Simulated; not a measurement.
# Bi_Si (0) in a 126-atom cell of Si3N4 (P6_3/m)

One charge state (0) of a substitutional impurity in Si3N4 (P6_3/m), run in a cell of 126 host atoms with 1 Si taken out and 1 Bi put in.

Main program and level: unnamed code; plane-wave PAW DFT, PBEsol; relaxation and single points of a defect supercell.

## Step 1: The starting structure

The cell holds 126 atoms: 53 Si, 72 N and 1 Bi. Cell: a = 13.206 Å, b = 13.206 Å, c = 8.731 Å, α = 90.0°, β = 90.0°, γ = 120.0°. It derives from Si3N4 (space group P6_3/m). Nearest the centre at fractional (0.353, 0.473, 0.583): Bi44 at 0.00 Å, N62 at 1.73 Å, N113 at 1.74 Å, N71 at 1.74 Å, N67 at 1.74 Å, Si86 at 2.91 Å, Si2 at 2.91 Å, Si56 at 3.00 Å.

The host's dielectric constants go in as inputs: (4.29, 4.29, 4.37) for the electrons alone, (8.29, 8.29, 8.25) with the ions, from a response run on this crystal (DFPT, PBEsol) at that run's own cell.

The cell's shortest repeat is 8.7 Å.

The total moment is held at 1 μB.

## Step 2: Relaxation, PBEsol

Random displacements of about 0.05 Å break the site symmetry at the start, so that the relaxation can reach a distorted minimum if there is one. Forces are taken at one point at (¼, ¼, ¼). The electron count is odd, so at least one spin is unpaired; this run locks the moment at 1 μB.

q0_M1.relax/input.yaml reads:

```yaml
crystal:
  lattice:
    - [11.43668588, 6.60297367, 0.0]
    - [-11.43668588, 6.60297367, 0.0]
    - [0.0, 0.0, 8.73076733]
  atoms:
    - { symbol: Si, position: [0.01950046, 0.80655545, 0.25] }
    - { symbol: Si, position: [0.3528338, 0.47322211, 0.25] }
    - { symbol: Si, position: [0.68616713, 0.13988878, 0.25] }
    - { symbol: Si, position: [0.21294502, 0.01950046, 0.08333333] }
    - { symbol: Si, position: [0.54627835, 0.68616713, 0.08333333] }
    - { symbol: Si, position: [0.87961168, 0.3528338, 0.08333333] }
    - { symbol: Si, position: [0.13988878, 0.45372165, 0.08333333] }
    - { symbol: Si, position: [0.47322211, 0.12038832, 0.08333333] }
    - { symbol: Si, position: [0.80655545, 0.78705498, 0.08333333] }
    - { symbol: Si, position: [0.19344455, 0.21294502, 0.25] }
    - { symbol: Si, position: [0.52677789, 0.87961168, 0.25] }
    - { symbol: Si, position: [0.86011122, 0.54627835, 0.25] }
    - { symbol: Si, position: [0.12038832, 0.6471662, 0.25] }
    - { symbol: Si, position: [0.45372165, 0.31383287, 0.25] }
    - { symbol: Si, position: [0.78705498, 0.98049954, 0.25] }
    - { symbol: Si, position: [0.31383287, 0.86011122, 0.08333333] }
    - { symbol: Si, position: [0.6471662, 0.52677789, 0.08333333] }
    - { symbol: Si, position: [0.98049954, 0.19344455, 0.08333333] }
    - { symbol: "N", position: [0.0, 0.66666667, 0.25] }
    - { symbol: "N", position: [0.33333333, 0.33333333, 0.25] }
    - { symbol: "N", position: [0.66666667, 0.0, 0.25] }
    - { symbol: "N", position: [0.0, 0.33333333, 0.08333333] }
    - { symbol: "N", position: [0.33333333, 0.0, 0.08333333] }
    - { symbol: "N", position: [0.66666667, 0.66666667, 0.08333333] }
    - { symbol: "N", position: [0.21345843, 0.45653274, 0.25] }
    - { symbol: "N", position: [0.54679176, 0.12319941, 0.25] }
    - { symbol: "N", position: [0.8801251, 0.78986608, 0.25] }
    - { symbol: "N", position: [0.09025902, 0.8801251, 0.08333333] }
    - { symbol: "N", position: [0.42359235, 0.54679176, 0.08333333] }
    - { symbol: "N", position: [0.75692569, 0.21345843, 0.08333333] }
    - { symbol: "N", position: [0.12319941, 0.57640765, 0.08333333] }
    - { symbol: "N", position: [0.45653274, 0.24307431, 0.08333333] }
    - { symbol: "N", position: [0.78986608, 0.90974098, 0.08333333] }
    - { symbol: "N", position: [0.21013392, 0.09025902, 0.25] }
    - { symbol: "N", position: [0.54346726, 0.75692569, 0.25] }
    - { symbol: "N", position: [0.87680059, 0.42359235, 0.25] }
    - { symbol: "N", position: [0.1198749, 0.21013392, 0.08333333] }
    - { symbol: "N", position: [0.45320824, 0.87680059, 0.08333333] }
    - { symbol: "N", position: [0.78654157, 0.54346726, 0.08333333] }
    - { symbol: "N", position: [0.24307431, 0.78654157, 0.25] }
    - { symbol: "N", position: [0.57640765, 0.45320824, 0.25] }
    - { symbol: "N", position: [0.90974098, 0.1198749, 0.25] }
    - { symbol: Si, position: [0.01950046, 0.80655545, 0.58333333] }
    - { symbol: Bi, position: [0.3528338, 0.47322211, 0.58333333] }
    - { symbol: Si, position: [0.68616713, 0.13988878, 0.58333333] }
    - { symbol: Si, position: [0.21294502, 0.01950046, 0.41666667] }
    - { symbol: Si, position: [0.54627835, 0.68616713, 0.41666667] }
    - { symbol: Si, position: [0.87961168, 0.3528338, 0.41666667] }
    - { symbol: Si, position: [0.13988878, 0.45372165, 0.41666667] }
    - { symbol: Si, position: [0.47322211, 0.12038832, 0.41666667] }
    - { symbol: Si, position: [0.80655545, 0.78705498, 0.41666667] }
    - { symbol: Si, position: [0.19344455, 0.21294502, 0.58333333] }
    - { symbol: Si, position: [0.52677789, 0.87961168, 0.58333333] }
    - { symbol: Si, position: [0.86011122, 0.54627835, 0.58333333] }
    - { symbol: Si, position: [0.12038832, 0.6471662, 0.58333333] }
    - { symbol: Si, position: [0.45372165, 0.31383287, 0.58333333] }
    - { symbol: Si, position: [0.78705498, 0.98049954, 0.58333333] }
    - { symbol: Si, position: [0.31383287, 0.86011122, 0.41666667] }
    - { symbol: Si, position: [0.6471662, 0.52677789, 0.41666667] }
    - { symbol: Si, position: [0.98049954, 0.19344455, 0.41666667] }
    - { symbol: "N", position: [0.0, 0.66666667, 0.58333333] }
    - { symbol: "N", position: [0.33333333, 0.33333333, 0.58333333] }
    - { symbol: "N", position: [0.66666667, 0.0, 0.58333333] }
    - { symbol: "N", position: [0.0, 0.33333333, 0.41666667] }
    - { symbol: "N", position: [0.33333333, 0.0, 0.41666667] }
    - { symbol: "N", position: [0.66666667, 0.66666667, 0.41666667] }
    - { symbol: "N", position: [0.21345843, 0.45653274, 0.58333333] }
    - { symbol: "N", position: [0.54679176, 0.12319941, 0.58333333] }
    - { symbol: "N", position: [0.8801251, 0.78986608, 0.58333333] }
    - { symbol: "N", position: [0.09025902, 0.8801251, 0.41666667] }
    - { symbol: "N", position: [0.42359235, 0.54679176, 0.41666667] }
    - { symbol: "N", position: [0.75692569, 0.21345843, 0.41666667] }
    - { symbol: "N", position: [0.12319941, 0.57640765, 0.41666667] }
    - { symbol: "N", position: [0.45653274, 0.24307431, 0.41666667] }
    - { symbol: "N", position: [0.78986608, 0.90974098, 0.41666667] }
    - { symbol: "N", position: [0.21013392, 0.09025902, 0.58333333] }
    - { symbol: "N", position: [0.54346726, 0.75692569, 0.58333333] }
    - { symbol: "N", position: [0.87680059, 0.42359235, 0.58333333] }
    - { symbol: "N", position: [0.1198749, 0.21013392, 0.41666667] }
    - { symbol: "N", position: [0.45320824, 0.87680059, 0.41666667] }
    - { symbol: "N", position: [0.78654157, 0.54346726, 0.41666667] }
    - { symbol: "N", position: [0.24307431, 0.78654157, 0.58333333] }
    - { symbol: "N", position: [0.57640765, 0.45320824, 0.58333333] }
    - { symbol: "N", position: [0.90974098, 0.1198749, 0.58333333] }
    - { symbol: Si, position: [0.01950046, 0.80655545, 0.91666667] }
    - { symbol: Si, position: [0.3528338, 0.47322211, 0.91666667] }
    - { symbol: Si, position: [0.68616713, 0.13988878, 0.91666667] }
    - { symbol: Si, position: [0.21294502, 0.01950046, 0.75] }
    - { symbol: Si, position: [0.54627835, 0.68616713, 0.75] }
    - { symbol: Si, position: [0.87961168, 0.3528338, 0.75] }
    - { symbol: Si, position: [0.13988878, 0.45372165, 0.75] }
    - { symbol: Si, position: [0.47322211, 0.12038832, 0.75] }
    - { symbol: Si, position: [0.80655545, 0.78705498, 0.75] }
    - { symbol: Si, position: [0.19344455, 0.21294502, 0.91666667] }
    - { symbol: Si, position: [0.52677789, 0.87961168, 0.91666667] }
    - { symbol: Si, position: [0.86011122, 0.54627835, 0.91666667] }
    - { symbol: Si, position: [0.12038832, 0.6471662, 0.91666667] }
    - { symbol: Si, position: [0.45372165, 0.31383287, 0.91666667] }
    - { symbol: Si, position: [0.78705498, 0.98049954, 0.91666667] }
    - { symbol: Si, position: [0.31383287, 0.86011122, 0.75] }
    - { symbol: Si, position: [0.6471662, 0.52677789, 0.75] }
    - { symbol: Si, position: [0.98049954, 0.19344455, 0.75] }
    - { symbol: "N", position: [0.0, 0.66666667, 0.91666667] }
    - { symbol: "N", position: [0.33333333, 0.33333333, 0.91666667] }
    - { symbol: "N", position: [0.66666667, 0.0, 0.91666667] }
    - { symbol: "N", position: [0.0, 0.33333333, 0.75] }
    - { symbol: "N", position: [0.33333333, 0.0, 0.75] }
    - { symbol: "N", position: [0.66666667, 0.66666667, 0.75] }
    - { symbol: "N", position: [0.21345843, 0.45653274, 0.91666667] }
    - { symbol: "N", position: [0.54679176, 0.12319941, 0.91666667] }
    - { symbol: "N", position: [0.8801251, 0.78986608, 0.91666667] }
    - { symbol: "N", position: [0.09025902, 0.8801251, 0.75] }
    - { symbol: "N", position: [0.42359235, 0.54679176, 0.75] }
    - { symbol: "N", position: [0.75692569, 0.21345843, 0.75] }
    - { symbol: "N", position: [0.12319941, 0.57640765, 0.75] }
    - { symbol: "N", position: [0.45653274, 0.24307431, 0.75] }
    - { symbol: "N", position: [0.78986608, 0.90974098, 0.75] }
    - { symbol: "N", position: [0.21013392, 0.09025902, 0.91666667] }
    - { symbol: "N", position: [0.54346726, 0.75692569, 0.91666667] }
    - { symbol: "N", position: [0.87680059, 0.42359235, 0.91666667] }
    - { symbol: "N", position: [0.1198749, 0.21013392, 0.75] }
    - { symbol: "N", position: [0.45320824, 0.87680059, 0.75] }
    - { symbol: "N", position: [0.78654157, 0.54346726, 0.75] }
    - { symbol: "N", position: [0.24307431, 0.78654157, 0.91666667] }
    - { symbol: "N", position: [0.57640765, 0.45320824, 0.91666667] }
    - { symbol: "N", position: [0.90974098, 0.1198749, 0.91666667] }
  host:
    repeats: [1, 1, 3]
    atoms:
      - { symbol: Si, position: [0.01950046, 0.80655545, 0.75] }
      - { symbol: Si, position: [0.3528338, 0.47322211, 0.75] }
      # ... 40 more atoms of the perfect host
basis:
  ecutwfc: 420
  xc_grid: 2
hamiltonian:
  xc: pbesol
  pseudopotentials: { kind: paw, paw: { folder: soft_1 }, xc_functional: pbe }
kpoints:
  mp_grid: { grid: [1, 1, 1], shift: [0.25, 0.25, 0.25] }
magnetization:
  spin_polarized: true
  initial_magnetization: 1
  spin_locking: { lock_magnetization: hard }
scf:
  occupations: { method: fixed }
  max_iter: 60
output:
  forces: true
  charged_corrections:
    epsilon: [4.29, 4.29, 4.37]
    static_epsilon: [8.29, 8.29, 8.25]
    defect_position: [0.352834, 0.473222, 0.583333]
relax:
  f_tol: 0.02
  max_steps: 80
  random_displacement: { amplitude: 0.05, seed: 2107 }
checkpoint:
  write: "../q0_M1.relax.run"
  compress: false
  write_wavefunctions: true
  write_every: 100000
```

The run is started by

```console
$ dft run input.yaml --threads 4 --pin off --max-ram 15073MiB --backend cpu --events-out ev --progress --plain --runs-dir out
```

Numbers of over 12 decimals in the logs are rounded to 6 here.

Output:

```text
[... repeated set-up lines and file paths are left out, and long positions are rounded to six places ...]
Engine: dft, x86_64-unknown-linux-gnu
Pseudopotentials: kind: paw
Pseudopotential: Si, paw, valence charge 4, recommended cutoff 420 eV (normal), soft_1/Si.paw
Pseudopotential: N, paw, valence charge 5, recommended cutoff 420 eV (normal), soft_1/N.paw
Pseudopotential: Bi, paw, valence charge 15, recommended cutoff 420 eV (normal), soft_1/Bi.paw
Functional definition: PBEsol
  exchange = pbesol_x
  correlation = pbesol_c
Crystal: 126 atoms, lattice volume = 1318.628 Å³
Basis set: ecut = 420 eV, 25805 PW (Γ), exchange–correlation on 180×180×120 points (8 copies of the dense FFT grid, shifted against one another)
Bands: 420, of which v1, the nominal top of the filled ones, is band 294 counted from 1 (293 counted from 0)
Symmetry: 1 space group operations
k-points: 1
Non-local potential: Si, projectors of the file, l = 0: 2, l = 1: 2, l = 2: 1
Non-local potential: N, projectors of the file, l = 0: 2, l = 1: 2, l = 2: 1
Non-local potential: Bi, projectors of the file, l = 0: 2, l = 1: 2, l = 2: 2, l = 3: 1
PAW form: soft (Blöchl's): semilocal exchange-correlation on the pseudo side does not see the compensation charge
PAW frozen core: Si, regenerated for the run's functional, and the local potential with it (the file was generated under x = pbe(κ = 0.804, μ = 0.219515), c = pbe(β = 0.066725))
PAW frozen core: N, regenerated for the run's functional, and the local potential with it (the file was generated under x = pbe(κ = 0.804, μ = 0.219515), c = pbe(β = 0.066725))
PAW frozen core: Bi, regenerated for the run's functional, and the local potential with it (the file was generated under x = pbe(κ = 0.804, μ = 0.219515), c = pbe(β = 0.066725))
PAW one-centre angular grid: Si, 110 points (default); XC on 64 Gauss nodes
PAW one-centre angular grid: N, 110 points (default); XC on 64 Gauss nodes
PAW one-centre angular grid: Bi, 590 points (default); XC on 64 Gauss nodes
Initial density: superposition of atomic densities (chi_scale 0.1, normalization cell, long waves kept (reshape's long-wave potential 0.22 eV rms))
Starting moments: Σ|m| = 1 μB on 126 of 126 sites
Initial wavefunctions: pseudopotential atomic-orbital guess
Functional: x = pbesol(κ = 0.804, μ = 0.123457), c = pbesol(β = 0.046)
SCF iter   1: F=—  HF=-72661.624635 eV  |F-HF|=—  |Δ(HF+E_count)|=         —  Δρ=7.49e-2 (↑7.49e-2 ↓7.46e-2)  dr2=3.09e2  dr2_m=1.03e-1  M=1.000 μB ∫|m|=1.023 μB  β_m=0.30  ethr=3.10e-3  ⟨swp⟩=6.0  Hψ=3354  notcnv=0  defer=244
preconditioner: auto → Resta (q_TF=auto, 2.384 Å⁻¹)  ε∞=3.6  [insulator: Δε(μ)=1.201 eV  Ē_g=15.352 eV  n_scr=282 (ndim 8)  ℏωp=24.5 eV  f_vac=0.011  ε∞_Penn≈3.6]
spin=Collinear: Resta preconditioning applied to the charge; magnetization (m = ρ↑ − ρ↓) channel mixes plain (no charge-response kernel on spin).
SCF iter   2: F=—  HF=-72586.770809 eV  |F-HF|=—  |Δ(HF+E_count)|=    7.49e1  Δρ=3.81e-2 (↑3.81e-2 ↓3.81e-2)  dr2=7.82e1  dr2_m=3.26e-2  M=1.000 μB ∫|m|=1.015 μB  β_m=0.44  ethr=3.10e-3  ⟨swp⟩=3.5  Hψ=1885  notcnv=0  defer=244
SCF iter   3: F=—  HF=-72564.672252 eV  |F-HF|=—  |Δ(HF+E_count)|=    2.21e1  Δρ=1.39e-2 (↑1.39e-2 ↓1.39e-2)  dr2=5.39e0  dr2_m=3.13e-3  M=1.000 μB ∫|m|=1.026 μB  β_m=0.70  ethr=3.10e-3  ⟨swp⟩=4.0  Hψ=1629  notcnv=0  defer=246
SCF iter   4: F=—  HF=-72563.865716 eV  |F-HF|=—  |Δ(HF+E_count)|=   8.07e-1  Δρ=3.04e-3 (↑3.04e-3 ↓1.97e-3)  dr2=4.55e-1  dr2_m=1.19e-2  M=1.000 μB ∫|m|=1.086 μB  β_m=0.62  ethr=9.17e-4  ⟨swp⟩=4.5  Hψ=1214  notcnv=0  defer=247
SCF iter   5: F=—  HF=-72563.813522 eV  |F-HF|=—  |Δ(HF+E_count)|=   5.22e-2  Δρ=9.90e-4 (↑9.90e-4 ↓9.21e-4)  dr2=4.93e-2  dr2_m=8.45e-4  M=1.000 μB ∫|m|=1.058 μB  β_m=0.81  ethr=7.75e-5  ⟨swp⟩=4.0  Hψ=1174  notcnv=0  defer=249
SCF iter   6: F=—  HF=-72563.835965 eV  |F-HF|=—  |Δ(HF+E_count)|=   2.24e-2  Δρ=4.09e-4 (↑4.09e-4 ↓3.81e-4)  dr2=1.00e-2  dr2_m=2.20e-5  M=1.000 μB ∫|m|=1.060 μB  β_m=0.83  ethr=8.40e-6  ⟨swp⟩=4.0  Hψ=1543  notcnv=0  defer=249
SCF iter   7: F=—  HF=-72563.840975 eV  |F-HF|=—  |Δ(HF+E_count)|=   5.01e-3  Δρ=1.97e-4 (↑1.97e-4 ↓1.44e-4)  dr2=2.22e-3  dr2_m=4.24e-5  M=1.000 μB ∫|m|=1.061 μB  β_m=0.89  ethr=1.70e-6  ⟨swp⟩=2.5  Hψ=1432  notcnv=0  defer=249
SCF iter   8: F=—  HF=-72563.842069 eV  |F-HF|=—  |Δ(HF+E_count)|=   1.09e-3  Δρ=7.17e-5 (↑7.17e-5 ↓6.66e-5)  dr2=3.36e-4  dr2_m=1.16e-6  M=1.000 μB ∫|m|=1.062 μB  β_m=0.88  ethr=3.79e-7  ⟨swp⟩=2.5  Hψ=1180  notcnv=0  defer=249
SCF iter   9: F=—  HF=-72563.842311 eV  |F-HF|=—  |Δ(HF+E_count)|=   2.42e-4  Δρ=3.65e-5 (↑3.65e-5 ↓3.45e-5)  dr2=7.49e-5  dr2_m=2.60e-7  M=1.000 μB ∫|m|=1.062 μB  β_m=0.81  ethr=5.72e-8  ⟨swp⟩=3.0  Hψ=1178  notcnv=0  defer=249
SCF iter  10: F=-72563.842345 eV  HF=-72563.842340 eV  |F-HF|=4.19e-6  |Δ(HF+E_count)|=   2.91e-5  Δρ=7.09e-6 (↑7.09e-6 ↓6.80e-6)  dr2=3.89e-6  dr2_m=1.81e-8  M=1.000 μB ∫|m|=1.062 μB  ethr=1.70e-9  ⟨swp⟩=3.0  Hψ=2697  notcnv=0
SCF 1 converged in 10 iterations: F = -72563.842345 eV  dr2 = 3.89e-6
  greatest PAW one-centre occupation: 0.993 electrons in one spin orbital (limit 2), on the Bi atom at site 43 (counted from 0), in its partial waves of l = 2
relax step   1: F+E_penalty+E_count = -72563.84234460 eV  Δ(F+E_penalty+E_count) = +0.000e0 eV  max|allowed force component| = 1.388e1 eV/Å  Δτ_max = 0.0000 Å  (10 SCF iters, dr2 threshold 1.00e-5 eV, accepted)
[...]
relax step   2: F+E_penalty+E_count = -72574.81320582 eV  Δ(F+E_penalty+E_count) = -1.097e1 eV  max|allowed force component| = 5.259e0 eV/Å  Δτ_max = 0.1976 Å  (7 SCF iters, dr2 threshold 1.00e-4 eV, accepted)
relax step   3: F+E_penalty+E_count = -72578.86010647 eV  Δ(F+E_penalty+E_count) = -4.047e0 eV  max|allowed force component| = 8.169e-1 eV/Å  Δτ_max = 0.2000 Å  (7 SCF iters, dr2 threshold 1.00e-4 eV, accepted)
relax step   4: F+E_penalty+E_count = -72578.99747481 eV  Δ(F+E_penalty+E_count) = -1.374e-1 eV  max|allowed force component| = 2.773e-1 eV/Å  Δτ_max = 0.0750 Å  (6 SCF iters, dr2 threshold 4.17e-5 eV, accepted)
relax step   5: F+E_penalty+E_count = -72579.02875398 eV  Δ(F+E_penalty+E_count) = -3.128e-2 eV  max|allowed force component| = 2.237e-1 eV/Å  Δτ_max = 0.0914 Å  (7 SCF iters, dr2 threshold 4.81e-6 eV, accepted)
relax step   6: F+E_penalty+E_count = -72579.03982225 eV  Δ(F+E_penalty+E_count) = -1.107e-2 eV  max|allowed force component| = 4.103e-2 eV/Å  Δτ_max = 0.0215 Å  (6 SCF iters, dr2 threshold 5.77e-6 eV, accepted)
[...]
relax step   7: F+E_penalty+E_count = -72579.04028978 eV  Δ(F+E_penalty+E_count) = -4.675e-4 eV  max|allowed force component| = 1.328e-2 eV/Å  Δτ_max = 0.0065 Å  (7 SCF iters, accepted)
NSCF: frozen V_eff on 1 k-points
the band table was solved once a step of the walk had ended and its energy, with any forces and stress, was formed, with the checks that follow a solve (4392 applications of the Hamiltonian). They found nothing against the state; [...]
SCF converged after 7 iterations
Stability checked in part: among states of this total moment the steps that led to this state did not find it unstable. No probe was made; neither looks for a lower state of another moment (fixed_total_moment; see scf.lower_state_search)
Magnetization: 1.0000 μB (294.0000 up, 293.0000 down)
Absolute magnetization: 1.0983 μB (∫|ρ↑−ρ↓|, with the PAW one-centre terms)
Spin contamination: 0.0018 ħ² per cell (⟨S²⟩ above its minimum at these occupations)
Per-site moments (μB) at R_I (Å): [(0.000103937, 0.710364), (0.000624062, 0.692452), (0.000116247, 0.709154), [... 123 left out ...]
Free energy (F): -72579.040290 eV
Harris-Foulkes:  -72579.040290 eV  (|F-HF|=6.77e-9)
Internal energy: -72579.040290 eV  (E = F + TS)
E sigma→0 (E₀):  -72579.040290 eV
Fermi energy:    9.790989 (↑ 9.790989, ↓ 8.103798) eV
--- Per-component energies (eV) ---
  E_band       = 458.203381
  E_kinetic    = 12192.290044
  E_local      = -19741.127731  (includes V_loc(G=0)·N_el)
  E_nonlocal   = 4071.402725
  E_hartree    = 7028.797611
  E_xc         = -7477.454367
  E_vxc        = -8226.195237  (∫ρ·V_xc dr)
  E_paw        = -45810.587980  (= ΣΔE_a)
  E_vpaw       = -1895.827252  (= ΣTr[D̂ρ^β])
  E_aug_tail   = 0.065050  (compensation charges beyond the density's cutoff)
  E_ewald      = -22846.211268
  E_core_change = 3.785626  (= ΣΔE_core)
  E_smearing   = -0.000000  (= −TS)
  E_closure    = -0.000000  (closes the sum)
  Σ components = -72579.040290   (vs F -72579.040290, Δ=0.00e0)
--- Forces (eV/Å), atoms counted from 1 ---
  atom   1  Si    -0.00162945    -0.00117751    -0.00066071
  atom   2  Si    -0.00139730     0.00197897     0.00298667
  [... 41 atoms left out ...]
  atom  44  Bi    -0.00843039    -0.01328322    -0.00103167
  [... 2 atoms left out ...]
  atom  47  Si    -0.00006447    -0.00487781    -0.00189348
  [... 4 atoms left out ...]
  atom  52  Si    -0.00440614    -0.00203488    -0.00022603
  [... 3 atoms left out ...]
  atom  56  Si     0.00449234    -0.00659824    -0.00017931
  [... 5 atoms left out ...]
  atom  62  N      0.00585265     0.00348491     0.00059694
  [... 4 atoms left out ...]
  atom  67  N      0.01190225     0.00871459    -0.00024074
  [... 3 atoms left out ...]
  atom  71  N      0.00178384     0.00603944    -0.00452972
  [... 14 atoms left out ...]
  atom  86  Si    -0.00058798     0.00239471    -0.00182749
  [... 26 atoms left out ...]
  atom 113  N      0.00290723     0.00514632     0.00364204
  [... 13 atoms left out ...]
  max |Σ_I F_I| component: 2.08e-5 eV/Å
--- Band table (eV) ---
  k-point 0 ↑: bands = ["-14.1311", "-14.0846", "-14.0294", "-13.8695", [... 412 left out ...] "17.3388", "17.3881", "17.4061", "17.4376"]
  k-point 0 ↓: bands = ["-14.0441", "-13.9951", "-13.9416", "-13.7858", [... 412 left out ...] "17.3456", "17.3938", "17.4131", "17.4426"]
--- Relaxed structure (7 steps of the walk, 7 accepted, 0 SCFs on fresh bases) ---
  F+E_penalty+E_count = -72579.04028978 eV   max|allowed force component| = 1.328e-2 eV/Å
  atoms:
    - { symbol: Si, position: [0.019479, 0.805130, 0.248110] }
    - { symbol: Si, position: [0.352690, 0.476644, 0.242827] }
    [... 41 atoms left out ...]
    - { symbol: Bi, position: [0.361978, 0.471597, 0.583239] }
    [... 2 atoms left out ...]
    - { symbol: Si, position: [0.558370, 0.698259, 0.410363] }
    [... 4 atoms left out ...]
    - { symbol: Si, position: [0.184386, 0.196889, 0.583213] }
    [... 3 atoms left out ...]
    - { symbol: Si, position: [0.459219, 0.305117, 0.583211] }
    [... 5 atoms left out ...]
    - { symbol: N, position: [0.327710, 0.297132, 0.583224] }
    [... 4 atoms left out ...]
    - { symbol: N, position: [0.193678, 0.452143, 0.583190] }
    [... 3 atoms left out ...]
    - { symbol: N, position: [0.437917, 0.565985, 0.382500] }
    [... 14 atoms left out ...]
    - { symbol: Si, position: [0.352697, 0.476643, 0.923606] }
    [... 26 atoms left out ...]
    - { symbol: N, position: [0.437970, 0.565980, 0.783966] }
    [... 13 atoms left out ...]
```

Elapsed: 7.3 min, on 4 threads of Intel Xeon Platinum 8259CL at 2.50GHz (Skylake/Cascade Lake), shared host; peak memory 5.7 GiB; 28 min of CPU time.

(Continued in part 2 of 2.)

[Logs are printed without paths, hosts, clocks, repeated set-up lines and the standing remarks that a program may print on its own settings, such as how far it seeks lower states.]

[Hosts, paths, dates, database ids (printed as entryN), source tags and the programs' standing remarks are cut or masked in the printed files.]

[A defect's name tells the site on which it was built; relaxed atoms can leave that site.]

[For some hosts the program warned that the k-mesh of the response run may be too coarse for force constants and the static dielectric constant; such warnings are not shown here.]
